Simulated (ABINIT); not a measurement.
# A GW chain in ABINIT: Cs2LiGaF6 (P-3m1), part 2 of 3

Aim: the G0W0 gap of Cs2LiGaF6 (P-3m1) on LDA, step by step.

ABINIT 10.8.3; LDA and many-body steps on it, plane waves. Known limits of the many-body steps: not at the basis limit; no spin-orbit coupling; coarse k mesh.

So far. Step 2 (Ground state): The gap is direct, at Γ.

## Step 3: Bands along the symmetry lines

Level of this step: DFT, LDA, plane waves, norm-conserving pseudopotentials (ABINIT).

The cheap functional maps the bands first; the places of the edges decide which points the dearer methods must see.

Input file run.abi:

```
acell 3*1.0 Angstrom
rprim 
  6.248999999972 0.000000000007 0.000000000000
  -3.124499999992 5.411792748221 0.000000000000
  0.000000000000 0.000000000000 5.086000000000
ntypat 4
znucl 55 3 31 9
natom 10
typat 1 1 2 3 4 4 4 4 4 4
xred 
  0.333333333333 0.666666666667 0.269900000000
  0.666666666667 0.333333333333 0.730100000000
  0.000000000000 0.000000000000 0.500000000000
  0.000000000000 0.000000000000 0.000000000000
  0.139000000000 0.278000000000 0.761800000000
  0.722000000000 0.861000000000 0.761800000000
  0.139000000000 0.861000000000 0.761800000000
  0.278000000000 0.139000000000 0.238200000000
  0.861000000000 0.722000000000 0.238200000000
  0.861000000000 0.139000000000 0.238200000000
pp_dirpath "pseudos"
pseudos "Cs.upf, Li.upf, Ga.upf, F.upf"
ecut 45
iscf -2
irdden 1
kptopt 0
nkpt 39
kpt 
  0.00000000 0.00000000 0.00000000
  0.12500000 0.00000000 0.00000000
  0.25000000 0.00000000 0.00000000
  0.37500000 0.00000000 0.00000000
  0.50000000 0.00000000 0.00000000
  0.45833333 0.08333333 0.00000000
  0.41666666 0.16666666 0.00000000
  0.37500000 0.25000000 0.00000000
  0.33333333 0.33333333 0.00000000
  0.25000000 0.25000000 0.00000000
  0.16666666 0.16666666 0.00000000
  0.08333333 0.08333333 0.00000000
  0.00000000 0.00000000 0.00000000
  0.00000000 0.00000000 0.12500000
  0.00000000 0.00000000 0.25000000
  0.00000000 0.00000000 0.37500000
  0.00000000 0.00000000 0.50000000
  0.12500000 0.00000000 0.50000000
  0.25000000 0.00000000 0.50000000
  0.37500000 0.00000000 0.50000000
  0.50000000 0.00000000 0.50000000
  0.45833333 0.08333333 0.50000000
  0.41666666 0.16666666 0.50000000
  0.37500000 0.25000000 0.50000000
  0.33333333 0.33333333 0.50000000
  0.25000000 0.25000000 0.50000000
  0.16666666 0.16666666 0.50000000
  0.08333333 0.08333333 0.50000000
  0.00000000 0.00000000 0.50000000
  0.50000000 0.00000000 0.50000000
  0.50000000 0.00000000 0.37500000
  0.50000000 0.00000000 0.25000000
  0.50000000 0.00000000 0.12500000
  0.50000000 -0.00000000 0.00000000
  0.33333333 0.33333333 0.50000000
  0.33333333 0.33333333 0.37500000
  0.33333333 0.33333333 0.25000000
  0.33333333 0.33333333 0.12500000
  0.33333333 0.33333333 0.00000000
istwfk *1
nband 49
nbdbuf 2
tolwfr 1e-08
nstep 40
prtwf 0
prtvol 0
indata_prefix "in"
outdata_prefix "out"
tmpdata_prefix "tmp"
```

Launch:

```sh
$ OMP_NUM_THREADS=1 mpirun -n 4 abinit run.abi > log
```

Numbers of over 12 decimals in the logs are rounded to 6 here.

Output:

```text
.Version 10.8.3 of ABINIT. v10.8.2 released Aug 2026.

 Symmetries : space group P-3 m 1 (#164); Bravais hP (primitive hexag.)
[... echo of the input left out ...]
== DATASET  1 ==================================================================
-   mpi_nproc: 4, omp_nthreads: 1 (-1 if OMP is not activated)

--- !DatasetInfo
iteration_state: {dtset: 1, }
dimensions: {natom: 10, nkpt: 39, mband: 49, nsppol: 1, nspinor: 1, nspden: 1, mpw: 16782, }
cutoff_energies: {ecut:  45.0, pawecutdg:  -1.0, }
electrons: {nelect:   8.40000000E+01, charge:   0.00000000E+00, occopt:   1.00000000E+00, tsmear:   1.00000000E-02, }

 Real(R)+Recip(G) space primitive vectors, cartesian coordinates (Bohr,Bohr^-1):
 R(1)= 11.8088986  0.0000000  0.0000000  G(1)=  0.0846819  0.0488911  0.0000000
 R(2)= -5.9044493 10.2268061  0.0000000  G(2)=  0.0000000  0.0977822  0.0000000
 R(3)=  0.0000000  0.0000000  9.6111471  G(3)=  0.0000000  0.0000000  0.1040459
 Unit cell volume ucvol=  1.1607124E+03 bohr^3
 Angles (23,13,12)=  9.00000000E+01  9.00000000E+01  1.20000000E+02 degrees

 getcut: wavevector=  0.0000  0.0000  0.0000  ngfft=  72  72  60
         ecut(hartree)=     45.000   => boxcut(ratio)=   2.01907

--- Pseudopotential description ------------------------------------------------
- Cs Generated using ONCVPSP code by D. R. Hamann
- 55.00000   9.00000  201201                  znucl, zion, pspdat
12 -1012 3 -1 2328                            pspcod,pspxc,lmax,lloc,mmax
     nproj     2     2     2     2
  pspatm : epsatm=   21.68725381
         --- l  ekb(1:nproj) -->
             0    6.247599    0.778427
             1    6.343167    0.797067
             2    3.778962    0.917083
[...]
pspatm: atomic psp has been read  and splines computed

- Li Generated using ONCVPSP code by D. R. Hamann
-  3.00000   3.00000  180309                  znucl, zion, pspdat
12 -1012 1 -1 1944                            pspcod,pspxc,lmax,lloc,mmax
     nproj     2     2     0     0
  pspatm : epsatm=    1.77648101
         --- l  ekb(1:nproj) -->
[...]
pspatm: atomic psp has been read  and splines computed

- Ga Generated using ONCVPSP code by D. R. Hamann
- 31.00000  21.00000  180309                  znucl, zion, pspdat
12 -1012 2 -1 1858                            pspcod,pspxc,lmax,lloc,mmax
     nproj     2     2     2     0
  pspatm : epsatm=   21.89818218
         --- l  ekb(1:nproj) -->
[...]
pspatm: atomic psp has been read  and splines computed

- F Generated using ONCVPSP code by D. R. Hamann
-  9.00000   7.00000  201202                  znucl, zion, pspdat
12 -1012 2 -1 824                             pspcod,pspxc,lmax,lloc,mmax
     nproj     2     2     1     0
  pspatm : epsatm=    4.94580260
         --- l  ekb(1:nproj) -->
[...]
2   -2.364936
 pspatm: atomic psp has been read  and splines computed

[...]
2.4603E-01  2.9387E-01  2.9387E-01  3.2592E-01  3.4815E-01  3.5911E-01
[...]
--- !ResultsGS
iteration_state: {dtset: 1, }
comment   : Summary of ground state results
lattice_vectors:
- [ 11.8088986,   0.0000000,   0.0000000, ]
- [ -5.9044493,  10.2268061,   0.0000000, ]
- [  0.0000000,   0.0000000,   9.6111471, ]
lattice_lengths: [  11.80890,   11.80890,    9.61115, ]
lattice_angles: [ 90.000,  90.000, 120.000, ] # degrees, (23, 13, 12)
lattice_volume:   1.1607124E+03
convergence: {deltae:  0.000E+00, res2:  0.000E+00, residm:  9.991E-09, diffor:  0.000E+00, }
etotal    :  -4.50031778E+02
entropy   :   0.00000000E+00
fermie    :  -2.25003811E-02
cartesian_stress_tensor: null
pressure_GPa: null
xred      :
- [  3.3333E-01,   6.6667E-01,   2.6990E-01, Cs]
- [  6.6667E-01,   3.3333E-01,   7.3010E-01, Cs]
- [  0.0000E+00,   0.0000E+00,   5.0000E-01, Li]
- [  0.0000E+00,   0.0000E+00,  -5.5511E-17, Ga]
- [  1.3900E-01,   2.7800E-01,   7.6180E-01,  F]
- [  7.2200E-01,   8.6100E-01,   7.6180E-01,  F]
- [  1.3900E-01,   8.6100E-01,   7.6180E-01,  F]
- [  2.7800E-01,   1.3900E-01,   2.3820E-01,  F]
- [  8.6100E-01,   7.2200E-01,   2.3820E-01,  F]
- [  8.6100E-01,   1.3900E-01,   2.3820E-01,  F]
cartesian_forces: null
force_length_stats: {min: null, max: null, mean: null, }

 Integrated electronic density in atomic spheres:
 ------------------------------------------------
 Atom  Sphere_radius  Integrated_density
[...]
================================================================================

 ----iterations are completed or convergence reached----

 Mean square residual over all n,k,spin=   65.868E-10; max=  99.912E-10
 reduced coordinates (array xred) for   10 atoms
[...]
0.861000000000      0.722000000000      0.238200000000
       0.861000000000      0.139000000000      0.238200000000

 cartesian coordinates (angstrom) at end:
    1     -4e-12     3.607862     1.372711
    2      3.124500     1.803931     3.713289
    3      0.000000     0.000000     2.543000
[...]
9      3.124500     3.907314     1.211485
   10      4.946083     0.752239     1.211485
 length scales=  1.889726125908  1.889726125908  1.889726125908 bohr
              =  1.000000000000  1.000000000000  1.000000000000 angstroms
 prteigrs : about to open file out_EIG
 Eigenvalues (hartree) for nkpt=  39  k points:
 kpt#   1, nband= 49, wtk=  1.00000, kpt=  0.0000  0.0000  0.0000 (reduced coord)
[...]
kpt#   2, nband= 49, wtk=  1.00000, kpt=  0.1250  0.0000  0.0000 (reduced coord)
[...]
kpt#   3, nband= 49, wtk=  1.00000, kpt=  0.2500  0.0000  0.0000 (reduced coord)
[...]
kpt#  38, nband= 49, wtk=  1.00000, kpt=  0.3333  0.3333  0.1250 (reduced coord)
[...]
0.34877
 kpt#  39, nband= 49, wtk=  1.00000, kpt=  0.3333  0.3333  0.0000 (reduced coord)
[...]
-0.06682   -0.04181   -0.04141   -0.04141   -0.03994   -0.03715   -0.03715   -0.03211
  -0.03211   -0.02422    0.24603    0.29387    0.29387    0.32592    0.34815    0.35911
   0.35911

== END DATASET(S) ==============================================================
================================================================================

 -outvars: echo values of variables after computation  --------
            nband          49
             nkpt          39
          spgroup         164
 [... the other variables as echoed above ...]

 Calculation completed.
```

Numbers from this step:

```
gap                        : 5.993 eV
k of the valence top       : 0.125, 0, 0
k of the conduction bottom : 0, 0, 0
least direct gap           : 5.993 eV
```

The gap is 5.993 eV, as in the run before at this level.

The electronic bands at the labelled points (eV, zero at the top of the highest filled band):

```
    point  band 39  band 40  band 41  band 42  band 43  band 44  band 45  band 46
        Γ    -0.20    -0.14    -0.14     0.00     5.99     8.36     9.45     9.45
  halfway    -0.24    -0.21    -0.15     0.00     6.51     8.62     8.71     9.46
        M    -0.29    -0.19    -0.17    -0.02     7.21     8.19     8.77     9.49
  halfway    -0.28    -0.24    -0.22    -0.04     7.25     8.33     8.77     9.49
        K    -0.40    -0.26    -0.26    -0.05     7.31     8.61     8.61     9.48
  halfway    -0.26    -0.24    -0.17    -0.01     6.65     8.62     8.68     9.47
        Γ    -0.20    -0.14    -0.14     0.00     5.99     8.36     9.45     9.45
  halfway    -0.26    -0.10    -0.10    -0.06     6.60     8.60     8.60     8.73
        A    -0.29    -0.16    -0.09    -0.09     7.27     8.58     8.58     8.77
  halfway    -0.31    -0.19    -0.15    -0.11     7.32     8.85     8.88     9.11
        L    -0.29    -0.29    -0.18    -0.13     7.41     9.12     9.36     9.46
  halfway    -0.34    -0.25    -0.19    -0.15     7.45     9.13     9.21     9.53
        H    -0.35    -0.21    -0.21    -0.18     7.48     9.15     9.15     9.59
  halfway    -0.32    -0.21    -0.14    -0.12     7.34     8.81     9.11     9.16
        A    -0.29    -0.16    -0.09    -0.09     7.27     8.58     8.58     8.77
jump to L    -0.29    -0.29    -0.18    -0.13     7.41     9.12     9.36     9.46
  halfway    -0.26    -0.26    -0.13    -0.08     7.30     8.68     9.28     9.36
        M    -0.29    -0.19    -0.17    -0.02     7.21     8.19     8.77     9.49
jump to H    -0.35    -0.21    -0.21    -0.18     7.48     9.15     9.15     9.59
  halfway    -0.41    -0.21    -0.21    -0.10     7.41     9.03     9.03     9.48
        K    -0.40    -0.26    -0.26    -0.05     7.31     8.61     8.61     9.48
```

## Step 4: Empty states on the mesh, 3×3×2 mesh, 340 bands

The sums over transitions need many empty states on a uniform mesh; this step solves for them.

Input file run.abi:

```
acell 3*1.0 Angstrom
rprim 
  6.248999999972 0.000000000007 0.000000000000
  -3.124499999992 5.411792748221 0.000000000000
  0.000000000000 0.000000000000 5.086000000000
ntypat 4
znucl 55 3 31 9
natom 10
typat 1 1 2 3 4 4 4 4 4 4
xred 
  0.333333333333 0.666666666667 0.269900000000
  0.666666666667 0.333333333333 0.730100000000
  0.000000000000 0.000000000000 0.500000000000
  0.000000000000 0.000000000000 0.000000000000
  0.139000000000 0.278000000000 0.761800000000
  0.722000000000 0.861000000000 0.761800000000
  0.139000000000 0.861000000000 0.761800000000
  0.278000000000 0.139000000000 0.238200000000
  0.861000000000 0.722000000000 0.238200000000
  0.861000000000 0.139000000000 0.238200000000
pp_dirpath "pseudos"
pseudos "Cs.upf, Li.upf, Ga.upf, F.upf"
ecut 45
ngkpt 3 3 2
nshiftk 1
shiftk 0 0 0
kptopt 1
chksymbreak 0
iscf -2
irdden 1
istwfk *1
nband 340
nbdbuf 30
tolwfr 1e-09
nstep 60
prtvol 0
indata_prefix "in"
outdata_prefix "out"
tmpdata_prefix "tmp"
```

Output:

```text
.Version 10.8.3 of ABINIT. v10.8.2 released Aug 2026.

 Symmetries : space group P-3 m 1 (#164); Bravais hP (primitive hexag.)
[... echo of the input left out ...]
== DATASET  1 ==================================================================
-   mpi_nproc: 4, omp_nthreads: 1 (-1 if OMP is not activated)

--- !DatasetInfo
iteration_state: {dtset: 1, }
dimensions: {natom: 10, nkpt: 6, mband: 340, nsppol: 1, nspinor: 1, nspden: 1, mpw: 16782, }
cutoff_energies: {ecut:  45.0, pawecutdg:  -1.0, }
electrons: {nelect:   8.40000000E+01, charge:   0.00000000E+00, occopt:   1.00000000E+00, tsmear:   1.00000000E-02, }

 Real(R)+Recip(G) space primitive vectors, cartesian coordinates (Bohr,Bohr^-1):
 R(1)= 11.8088986  0.0000000  0.0000000  G(1)=  0.0846819  0.0488911  0.0000000
 R(2)= -5.9044493 10.2268061  0.0000000  G(2)=  0.0000000  0.0977822  0.0000000
 R(3)=  0.0000000  0.0000000  9.6111471  G(3)=  0.0000000  0.0000000  0.1040459
 Unit cell volume ucvol=  1.1607124E+03 bohr^3
 Angles (23,13,12)=  9.00000000E+01  9.00000000E+01  1.20000000E+02 degrees

 getcut: wavevector=  0.0000  0.0000  0.0000  ngfft=  72  72  60
         ecut(hartree)=     45.000   => boxcut(ratio)=   2.01907

--- Pseudopotential description ------------------------------------------------
- Cs Generated using ONCVPSP code by D. R. Hamann
- 55.00000   9.00000  201201                  znucl, zion, pspdat
12 -1012 3 -1 2328                            pspcod,pspxc,lmax,lloc,mmax
     nproj     2     2     2     2
  pspatm : epsatm=   21.68725381
         --- l  ekb(1:nproj) -->
             0    6.247599    0.778427
             1    6.343167    0.797067
             2    3.778962    0.917083
[...]
pspatm: atomic psp has been read  and splines computed

- Li Generated using ONCVPSP code by D. R. Hamann
-  3.00000   3.00000  180309                  znucl, zion, pspdat
12 -1012 1 -1 1944                            pspcod,pspxc,lmax,lloc,mmax
     nproj     2     2     0     0
  pspatm : epsatm=    1.77648101
         --- l  ekb(1:nproj) -->
[...]
pspatm: atomic psp has been read  and splines computed

- Ga Generated using ONCVPSP code by D. R. Hamann
- 31.00000  21.00000  180309                  znucl, zion, pspdat
12 -1012 2 -1 1858                            pspcod,pspxc,lmax,lloc,mmax
     nproj     2     2     2     0
  pspatm : epsatm=   21.89818218
         --- l  ekb(1:nproj) -->
[...]
pspatm: atomic psp has been read  and splines computed

- F Generated using ONCVPSP code by D. R. Hamann
-  9.00000   7.00000  201202                  znucl, zion, pspdat
12 -1012 2 -1 824                             pspcod,pspxc,lmax,lloc,mmax
     nproj     2     2     1     0
  pspatm : epsatm=    4.94580260
         --- l  ekb(1:nproj) -->
[...]
2   -2.364936
 pspatm: atomic psp has been read  and splines computed

[...]
6.40E-05  3.91E-04  7.53E-04  9.12E-04
 -5.1412E+00 -3.3463E+00 -3.3463E+00 -3.3457E+00 -1.4844E+00 -7.5060E-01
 -7.3137E-01 -7.2545E-01 -7.2545E-01 -7.2268E-01 -7.2268E-01 -6.5053E-01
 -6.4916E-01 -4.3618E-01 -4.3511E-01 -4.3511E-01 -4.3129E-01 -4.3129E-01
[...]
2.8490E+00  2.8490E+00  2.8490E+00  2.8502E+00  2.8724E+00  2.8724E+00
  2.8817E+00  2.8818E+00  2.8899E+00  2.8940E+00  2.8976E+00  2.8977E+00
  2.9000E+00  2.9162E+00  2.9411E+00  2.9446E+00
 prteigrs : prtvol=0 or 1, do not print more k-points.

--- !ResultsGS
iteration_state: {dtset: 1, }
comment   : Summary of ground state results
lattice_vectors:
- [ 11.8088986,   0.0000000,   0.0000000, ]
- [ -5.9044493,  10.2268061,   0.0000000, ]
- [  0.0000000,   0.0000000,   9.6111471, ]
lattice_lengths: [  11.80890,   11.80890,    9.61115, ]
lattice_angles: [ 90.000,  90.000, 120.000, ] # degrees, (23, 13, 12)
lattice_volume:   1.1607124E+03
convergence: {deltae:  0.000E+00, res2:  0.000E+00, residm:  9.996E-10, diffor:  0.000E+00, }
etotal    :  -4.50031778E+02
entropy   :   0.00000000E+00
fermie    :  -2.25003811E-02
cartesian_stress_tensor: null
pressure_GPa: null
xred      :
- [  3.3333E-01,   6.6667E-01,   2.6990E-01, Cs]
- [  6.6667E-01,   3.3333E-01,   7.3010E-01, Cs]
- [  0.0000E+00,   0.0000E+00,   5.0000E-01, Li]
- [  0.0000E+00,   0.0000E+00,  -5.5511E-17, Ga]
- [  1.3900E-01,   2.7800E-01,   7.6180E-01,  F]
- [  7.2200E-01,   8.6100E-01,   7.6180E-01,  F]
- [  1.3900E-01,   8.6100E-01,   7.6180E-01,  F]
- [  2.7800E-01,   1.3900E-01,   2.3820E-01,  F]
- [  8.6100E-01,   7.2200E-01,   2.3820E-01,  F]
- [  8.6100E-01,   1.3900E-01,   2.3820E-01,  F]
cartesian_forces: null
force_length_stats: {min: null, max: null, mean: null, }

 Integrated electronic density in atomic spheres:
 ------------------------------------------------
 Atom  Sphere_radius  Integrated_density
[...]
================================================================================

 ----iterations are completed or convergence reached----

 Mean square residual over all n,k,spin=   42.579E-11; max=  99.964E-11
 reduced coordinates (array xred) for   10 atoms
[...]
0.861000000000      0.722000000000      0.238200000000
       0.861000000000      0.139000000000      0.238200000000

 cartesian coordinates (angstrom) at end:
    1     -4e-12     3.607862     1.372711
[...]
10      4.946083     0.752239     1.211485
 length scales=  1.889726125908  1.889726125908  1.889726125908 bohr
              =  1.000000000000  1.000000000000  1.000000000000 angstroms
 prteigrs : about to open file out_EIG
 Eigenvalues (hartree) for nkpt=   6  k points:
 kpt#   1, nband=340, wtk=  0.05556, kpt=  0.0000  0.0000  0.0000 (reduced coord)
[...]
2.81895    2.81895    2.83304    2.83306    2.84896    2.84896    2.84905    2.85025
   2.87240    2.87242    2.88174    2.88180    2.88995    2.89399    2.89758    2.89765
   2.90004    2.91622    2.94106    2.94462
 prteigrs : prtvol=0 or 1, do not print more k-points.

== END DATASET(S) ==============================================================
================================================================================

 -outvars: echo values of variables after computation  --------
            nband         340
             nkpt           6
          spgroup         164
 [... the other variables as echoed above ...]

 Calculation completed.
```

This step gave:

* gap: 5.993 eV
* k of the valence top: 0, 0, 0
* k of the conduction bottom: 0, 0, 0
* least direct gap: 5.993 eV
* k points computed: 6
* lowest point of the top converged band, above the valence top: 72.4171 eV

On this mesh the gap is 5.993 eV.

(Part 2 of 3 ends here.)

[Paths, hosts, dates, memory and timing lines, banners, echoed tables and standing remarks are left out of the program output.]

[Logs are printed without paths, hosts, clocks, repeated set-up lines and the standing remarks that a program may print on its own settings, such as how far it seeks lower states.]

[Runs of the session that timed out or met a known fault of the program may be left out.]

[Hosts, paths, dates, database ids (printed as entryN), source tags and the programs' standing remarks are cut or masked in the printed files.]

[G0W0 gaps are taken among the corrected bands and points alone; a level outside them can change the order at an edge.]

[Where the unnamed code stands beside ABINIT at settings called matched, ABINIT's density can come from a denser mesh and the files from another edition; pairs whose starting gaps differed by over 0.03 eV were left out, so agreement reads better than it is.]
